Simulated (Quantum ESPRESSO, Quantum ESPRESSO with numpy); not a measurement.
## What limits the mobility in PbS (Galena)

Aim: how strongly do carriers in PbS (Galena) couple to the lattice, and what mobility can be expected?

Program: Quantum ESPRESSO 7.5. Level of theory: DFT PBE, scalar-relativistic, plane waves, PseudoDojo norm-conserving pseudopotentials, table sr-pbe-0.4.1-standard. Results are calculated unless marked as measured.

The database entry behind the starting cell differs from later determinations by our own check (about 0.1 % short), so it need not match the best structure at ambient conditions.

### 1. The starting structure

It takes space group Fm-3m (No. 225, cubic). Conventional cell: a = 5.931 Å, b = 5.931 Å, c = 5.931 Å, α = 90.00°, β = 90.00°, γ = 90.00°. Pb has 6 S at 2.97 Å nearest. Nearest to S lie 6 Pb at 2.97 Å. Farther neighbours and most contacts between anions are not listed.

As a file:

```cif
data_structure
_symmetry_space_group_name_H-M 'P 1'
_symmetry_Int_Tables_number 1
_cell_length_a 4.1942
_cell_length_b 4.1942
_cell_length_c 4.1942
_cell_angle_alpha 60.000
_cell_angle_beta 60.000
_cell_angle_gamma 60.000
_cell_volume 52.17
loop_
_atom_site_label
_atom_site_type_symbol
_atom_site_fract_x
_atom_site_fract_y
_atom_site_fract_z
_atom_site_occupancy
Pb1 Pb 0.00000 0.00000 0.00000 1
S2 S 0.50000 0.50000 0.50000 1
```

### 2. Ground state

The self-consistent density of the unstrained cell, on which its band runs build.

scf.in reads:

```
&CONTROL
  calculation = 'scf'
  prefix      = 'x'
  outdir      = './tmp'
  pseudo_dir  = './pseudo'
  tprnfor     = .true.
  tstress     = .true.
/
&SYSTEM
  ibrav       = 0
  nat         = 2
  ntyp        = 2
  ecutwfc     = 62.0
  occupations = 'fixed'
  nbnd        = 12
/
&ELECTRONS
  conv_thr         = 1.0d-12
  mixing_beta      = 0.7
  electron_maxstep = 100
/
ATOMIC_SPECIES
 Pb    207.2000  Pb.upf
 S      32.0600  S.upf
CELL_PARAMETERS angstrom
     0.000000000    2.965750000    2.965750000
     2.965750000    0.000000000    2.965750000
     2.965750000    2.965750000    0.000000000
ATOMIC_POSITIONS crystal
 Pb     0.000000000   0.000000000   0.000000000
 S      0.500000000   0.500000000   0.500000000
K_POINTS automatic
 10 10 10 0 0 0
```

Started as:

```console
$ OMP_NUM_THREADS=1 mpirun -n 4 pw.x -nk 4 -in scf.in > scf.out
```

Log:

```text
Program PWSCF v.7.5

     This program is part of the open-source Quantum ESPRESSO suite
     for quantum simulation of materials; please cite
         "P. Giannozzi et al., J. Phys.:Condens. Matter 21 395502 (2009);
         "P. Giannozzi et al., J. Phys.:Condens. Matter 29 465901 (2017);
         "P. Giannozzi et al., J. Chem. Phys. 152 154105 (2020);
     in publications or presentations arising from this work. More details at

     Message from routine setup:
[...]
Total force =     0.000000     Total SCF correction =     0.000000

     Computing stress (Cartesian axis) and pressure

          total   stress  (Ry/bohr**3)                   (kbar)     P=       22.50
   0.00015297  -0.00000000   0.00000000           22.50       -0.00        0.00
  -0.00000000   0.00015297   0.00000000           -0.00       22.50        0.00
   0.00000000   0.00000000   0.00015297            0.00        0.00       22.50

     Writing all to output data dir ./tmp/x.save/ :
     XML data file, charge density, pseudopotentials, collected wavefunctions

   JOB DONE.
[key lines of the parts left out:]
!    total energy              =    -162.91783546 Ry
convergence has been achieved in  12 iterations
```

Run time: 8.3 s. Hardware: 4 MPI ranks of Arm Neoverse V2, shared host; peak memory 0.08 GiB; 33 s of CPU time.

Numbers from this step:

* free energy: -2216.6101 eV
* energy per atom: -1108.3050 eV
* volume per atom: 26.09 Å³
* pressure: 2.25 GPa
* gap on the ground-state mesh: 0.3691 eV

At this level the gap is 0.37 eV on the k-mesh of the self-consistent run, which can miss the band edges.

### 3. Effective masses

Central differences along 13 directions give the curvature at each extremum. Two step lengths are used, which the caption names.

bands.in reads:

```
&CONTROL
  verbosity = 'high'
  calculation = 'bands'
  prefix      = 'x'
  outdir      = './tmp'
  pseudo_dir  = './pseudo'
/
&SYSTEM
  nbnd = 18
  ibrav       = 0
  nat         = 2
  ntyp        = 2
  ecutwfc     = 62.0
  occupations = 'fixed'
/
&ELECTRONS
  diago_full_acc = .true.
  diago_thr_init = 1.0d-9
  conv_thr         = 1.0d-12
  mixing_beta      = 0.7
  electron_maxstep = 100
/
ATOMIC_SPECIES
 Pb    207.2000  Pb.upf
 S      32.0600  S.upf
CELL_PARAMETERS angstrom
     0.000000000    2.965750000    2.965750000
     2.965750000    0.000000000    2.965750000
     2.965750000    2.965750000    0.000000000
ATOMIC_POSITIONS crystal
 Pb     0.000000000   0.000000000   0.000000000
 S      0.500000000   0.500000000   0.500000000
K_POINTS crystal
 106
   0.000000000  0.000000000 -0.500000000 1
   0.000000000  0.018880551 -0.481119449 1
   0.018880551  0.000000000 -0.481119449 1
   0.018880551  0.018880551 -0.500000000 1
   0.013350566  0.013350566 -0.473298869 1
  -0.013350566  0.013350566 -0.500000000 1
   0.013350566  0.026701131 -0.486649434 1
  -0.013350566  0.000000000 -0.486649434 1
      [... 98 more points cut here ...]
```

Started as:

```console
$ OMP_NUM_THREADS=1 mpirun -n 4 pw.x -nk 4 -in bands.in > bands.out
```

Log:

```text
[banner, memory and clock lines left out]
Program PWSCF v.7.5

     Atomic positions and unit cell read from directory:
     ./tmp/x.save/

     Message from routine setup:
     using ibrav=0 with symmetry is DISCOURAGED, use correct ibrav instead

     G-vector sticks info

     bravais-lattice index     =            0
     lattice parameter (alat)  =       7.9259  a.u.
     unit-cell volume          =     352.0710 (a.u.)^3
     number of atoms/cell      =            2
     number of atomic types    =            2
     number of electrons       =        20.00
[...]
-8.1159  -8.1155  -8.0962  -8.0500  -8.0500  -3.6465  -0.1335   6.8957
[...]
19.2791  21.2824

          k =-0.3536-0.3269 0.3536 (  2907 PWs)   bands (ev):

[...]
19.2791  21.2824

          k =-0.3536-0.3536 0.3803 (  2907 PWs)   bands (ev):

[...]
19.2791  21.2824

     [... levels at further points cut ...]
          k =-0.3227-0.3844 0.3227 (  2904 PWs)   bands (ev):

    -8.1173  -8.1145  -8.0957  -8.0515  -8.0497  -3.6386  -0.1190   6.8034
     6.8790   8.5266   9.2250  10.7467  10.8563  17.2758  18.8375  18.8705
    19.2113  21.2602

     XML data file, pseudopotentials, collected wavefunctions
```

It took 14 s on 4 MPI ranks; peak memory 0.08 GiB.

Numbers from this step:

| Quantity | Value |
| --- | --- |
| gap | 0.3691 eV |
| least direct gap at the extrema | 0.3691 eV |

Principal masses from central differences at 0.008 and 0.03 1/Å; none where several bands meet, where no mass tensor could be fitted or where the gap at the point is too small for a parabola; 0.04 and 0.08 1/Å away from Γ, extrapolated to zero step, since the plane-wave count jumps with k. Band extrema:

```
      band  point  k1  k2   k3  valleys in the zone  degeneracy  E - E_VBM (eV)  direct gap there (eV)  m1 (m_e)  m2 (m_e)  m3 (m_e)  DOS mass of one valley (m_e)  conductivity mass (m_e)  non-parabolicity (1/eV)
conduction      L   0   0  0.5                    4           1          0.3691                 0.3691     0.126     0.157     0.157                         0.146                    0.145                        -
   valence      L   0   0  0.5                    4           1               0                 0.3691     0.119     0.119     0.146                         0.127                    0.127                      1.2
```

The refined gap is 0.369 eV, within a few meV of the value on the ground-state mesh. Spin–orbit coupling is left out, and with these heavy atoms it can move the edges and change the masses.

### 4. Deformation potentials

Levels of different cells share no zero. Differences between bands need none; single edges are taken against the potential at the nuclei and a deep semicore band.

This step: DFT PBE, scalar-relativistic, plane waves, PseudoDojo norm-conserving pseudopotentials, table sr-pbe-0.4.1-standard (Quantum ESPRESSO with numpy post-processing).

Numbers from this step:

```
bulk modulus                            : 62.6 GPa
conduction volume potential             : 0.404 eV, from the deepest semicore band
valence volume potential                : -3.251 eV, from the deepest semicore band
C11                                     : 150.6 GPa
C12                                     : 18.6 GPa
C44                                     : 19.6 GPa
Ξu of the L valleys                     : 7.826 eV, Herring-Vogt Xi_u of that conduction valley
effective acoustic potentials           : 5.47 eV, electrons, as the scattering model takes them: the volume part, with a shear part where a uniaxial potential or b and d were obtained; below cubic symmetry the r.m.s. over the strain directions that were run, each counted once
volume deformation potential of the gap : 3.655 eV, dE_gap/dlnV
pressure coefficient of the gap         : -58.4 meV/GPa
```

Central differences at +-0.01; hydro per unit volume strain; trig: xy = yz = xz; mean over a degenerate set; potential at the nuclei: smooth potential under a Gaussian of 0.2 Å, mean over atoms; neither reference gives absolute potentials. Deformation, by row:

```
strain        band  point  kx (Å⁻¹)  ky (Å⁻¹)  kz (Å⁻¹)  dE/d(strain), from the electrostatic potential at the nuclei (eV)  the same from the deepest semicore band (eV)  lowest branch less the mean (eV)  highest branch less the mean (eV)
 hydro  conduction      L     -0.53      0.53     -0.53                                                              -0.21                                         0.404                                 -                                  -
 hydro     valence      L     -0.53      0.53     -0.53                                                             -3.865                                        -3.251                                 -                                  -
    zz  conduction      L     -0.53      0.53     -0.53                                                             -0.204                                         0.411                                 -                                  -
    zz     valence      L     -0.53      0.53     -0.53                                                             -3.869                                        -3.254                                 -                                  -
  trig  conduction      L     -0.53      0.53     -0.53                                                             -5.244                                        -5.223                                 -                                  -
  trig  conduction      L     -0.53     -0.53     -0.53                                                              15.63                                         15.65                                 -                                  -
  trig     valence      L     -0.53      0.53     -0.53                                                             -3.937                                        -3.916                                 -                                  -
  trig     valence      L     -0.53     -0.53     -0.53                                                              11.81                                         11.83                                 -                                  -
```

One per cent more volume, by uniform scaling, moves the gap of 0.37 eV by +37 meV.

### 5. Zone-centre phonons and dielectric response

The response to fields and displacements at Γ gives ε∞, the Born charges and the optical modes.

This step: DFT PBE, scalar-relativistic, plane waves, PseudoDojo norm-conserving pseudopotentials, table sr-pbe-0.4.1-standard (Quantum ESPRESSO 7.5).

ph.in reads:

```
phonons
&INPUTPH
  prefix = 'x'
  outdir = './tmp'
  fildyn = 'g.dyn'
  tr2_ph = 1.0d-16
  epsil  = .true.
/
0.000000000 0.000000000 0.000000000
```

scf.in is that of step 2.

Started as:

```console
$ OMP_NUM_THREADS=1 mpirun -n 4 ph.x -nk 4 -in ph.in > ph.out
```

Log:

```text
[banner, memory and clock lines left out]
Program PHONON v.7.5

     ./tmp/x.save/

     IMPORTANT: XC functional enforced from input :
     Exchange-correlation= PBE
                           (   1   4   3   4   0   0   0)
     Any further DFT definition will be discarded
     Please, verify this is what you really want

     G-vector sticks info

     Reading collected, re-writing distributed wavefunctions in ./tmp/

     Number and degeneracy of irreps per q-point
       N         xq(1)         xq(2)         xq(3)   N irreps
[...]
freq (    1) =      -0.059444 [THz] =      -1.982831 [cm-1]
     freq (    2) =      -0.059444 [THz] =      -1.982831 [cm-1]
     freq (    3) =      -0.059444 [THz] =      -1.982831 [cm-1]
     freq (    4) =       2.329764 [THz] =      77.712561 [cm-1]
     freq (    5) =       2.329764 [THz] =      77.712561 [cm-1]
     freq (    6) =       2.329764 [THz] =      77.712561 [cm-1]
 **************************************************************************

     Mode symmetry, O_h (m-3m)  point group:

     freq (   1-   3) =         -2.0  [cm-1]   --> T_1u G_15  G_4- I
     freq (   4-   6) =         77.7  [cm-1]   --> T_1u G_15  G_4- I
```

Elapsed: 2.4 min, on 4 MPI ranks; peak memory 0.28 GiB; 9.5 min of CPU time.

This step gave:

```
Γ frequencies : -1.98, -1.98, -1.98, 77.71, 77.71, 77.71 cm⁻¹ (negative: imaginary), no sum rule, no LO-TO term
Γ symmetry    : T_1u G_15 G_4- I, T_1u G_15 G_4- I, T_1u G_15 G_4- I, T_1u G_15 G_4- I, T_1u G_15 G_4- I, T_1u G_15 G_4- I
```

ε∞:

```
19.48  0.00  0.00
 0.00 19.48  0.00
 0.00  0.00 19.48
```

Born charge (rows field, columns displacement), before the sum rule (e), principal values of the symmetric part by kind of site:

| atom | atoms with these values | low | middle | high | mean |
| --- | --- | --- | --- | --- | --- |
| Pb1 | 1 | 4.19 | 4.19 | 4.19 | 4.19 |
| S2 | 1 | -4.18 | -4.18 | -4.18 | -4.18 |

In full for Pb1:

```
4.19 0.00 0.00
0.00 4.19 0.00
0.00 0.00 4.19
```

Normalised displacements of the dynamical-matrix file; no sum rule. Modes at Γ, with each element's share of the kinetic energy:

```csv
mode,frequency (cm⁻¹),symmetry,Pb %,S %
1,-2.0,T_1u G_15 G_4- I,87,13
2,-2.0,T_1u G_15 G_4- I,87,13
3,-2.0,T_1u G_15 G_4- I,87,13
4,77.7,T_1u G_15 G_4- I,13,87
5,77.7,T_1u G_15 G_4- I,13,87
6,77.7,T_1u G_15 G_4- I,13,87
```

Displacements in mode 4 (77.7 cm⁻¹), the largest set to 1:
```
Pb1 -0.03  0.15  0.12
S2   0.18 -1.00 -0.75
```

The ε∞ is isotropic, 19.48. Mean Born charge (rows field, columns displacement), before the sum rule: Pb1 4.19, S2 -4.18 e.

### 6. dynmat.x

The dynamical matrix is diagonalised with the sum rule, and the modes' dipoles give the ionic part of the static constant.

dynmat.in reads:

```
&INPUT
  fildyn = 'g.dyn'
  asr    = 'simple'
  fileig = 'dynmat.eig'
  lperm  = .true.
/
```

Started as:

```console
$ dynmat.x -in dynmat.in > dynmat.out
```

Log:

```text
[banner, memory and clock lines left out]
Program DYNMAT v.7.5

     Reading Dynamical Matrix from file g.dyn
     ...Force constants read
     ...epsilon and Z* read
     A direction for q was not specified:TO-LO splitting will be absent

     Polarizability (A^3 units)
     multiply by 0.139691 for Clausius-Mossotti correction
        76.706032   -0.000000   -0.000000
        -0.000000   76.706032   -0.000000
        -0.000000   -0.000000   76.706032

     IR activities are in (D/A)^2/amu units

# mode   [cm-1]    [THz]      IR
    1     -0.00   -0.0000    0.0000
    2     -0.00   -0.0000    0.0000
    3     -0.00   -0.0000    0.0000
    4     77.75    2.3308   14.5602
    5     77.75    2.3308   14.5602
    6     77.75    2.3308   14.5602

Electronic dielectric permittivity tensor (relative, adimensional)
[...]
... with zone-center polar mode contributions
[...]
0.000000  117.945486    0.000000
         0.000000    0.000000  117.945486
```

Elapsed: 0.45 s, on 1 thread; peak memory 0.28 GiB.

This step gave:

- frequencies: 0, 0, 0, 77.75, 77.75, 77.75 cm⁻¹

Unit eigenvectors of the mass-weighted matrix after the sum rule; no LO-TO term. Modes at Γ, with each element's share of the kinetic energy:

```csv
mode,frequency (cm⁻¹),symmetry,Pb %,S %
1,0.0,T_1u G_15 G_4- I,87,13
2,0.0,T_1u G_15 G_4- I,87,13
3,0.0,T_1u G_15 G_4- I,87,13
4,77.8,T_1u G_15 G_4- I,13,87
5,77.8,T_1u G_15 G_4- I,13,87
6,77.8,T_1u G_15 G_4- I,13,87
```

Each mode apart, no LO-TO term. Lines of the infrared spectrum (strongest = 100):

```csv
position (cm⁻¹),lines merged,label,"IR intensity, relative"
78,3,T_1u G_15 G_4- I,100
```

ε₀ (ions relaxed, fixed cell):

```
117.9   0.0   0.0
  0.0 117.9   0.0
  0.0   0.0 117.9
```

The highest mode in this list at Γ, 77.8 cm⁻¹, is mostly motion of S (87 % of the kinetic energy). The strongest infrared line lies at 78 cm⁻¹ (T_1u G_15 G_4- I).

### 7. Zone-centre modes with the field of longitudinal waves

dynmat.in reads:

```
&INPUT
  fildyn = 'g.dyn'
  asr    = 'simple'
  fileig = 'dynmat.eig'
  q(1)   = 1.0
  q(2)   = 0.0
  q(3)   = 0.0
/
```

Started as:

```console
$ dynmat.x -in dynmat.in > dynmat.out
```

Log:

```text
[banner, memory and clock lines left out]
Program DYNMAT v.7.5

     Reading Dynamical Matrix from file g.dyn
     ...Force constants read
     ...epsilon and Z* read

     Polarizability (A^3 units)
     multiply by 0.139691 for Clausius-Mossotti correction
        76.706032   -0.000000   -0.000000
        -0.000000   76.706032   -0.000000
        -0.000000   -0.000000   76.706032

     IR activities are in (D/A)^2/amu units

# mode   [cm-1]    [THz]      IR
    1     -0.00   -0.0000    0.0000
    2     -0.00   -0.0000    0.0000
    3      0.00    0.0000    0.0000
    4     77.75    2.3308   14.5602
    5     77.75    2.3308   14.5602
    6    191.33    5.7359   14.5602
```

Run time: 0.45 s. Hardware: 1 thread; peak memory 0.28 GiB.

Numbers from this step:

* frequencies: 0, 0, 0, 77.75, 77.75, 191.3 cm⁻¹

[end of part 1 of 2]

[Launcher and loader lines and one remark on files are left out of these logs.]

[Logs are printed without paths, hosts, clocks, repeated set-up lines and the standing remarks that a program may print on its own settings, such as how far it seeks lower states.]

[Hosts, paths, dates, database ids (printed as entryN), source tags and the programs' standing remarks are cut or masked in the printed files.]
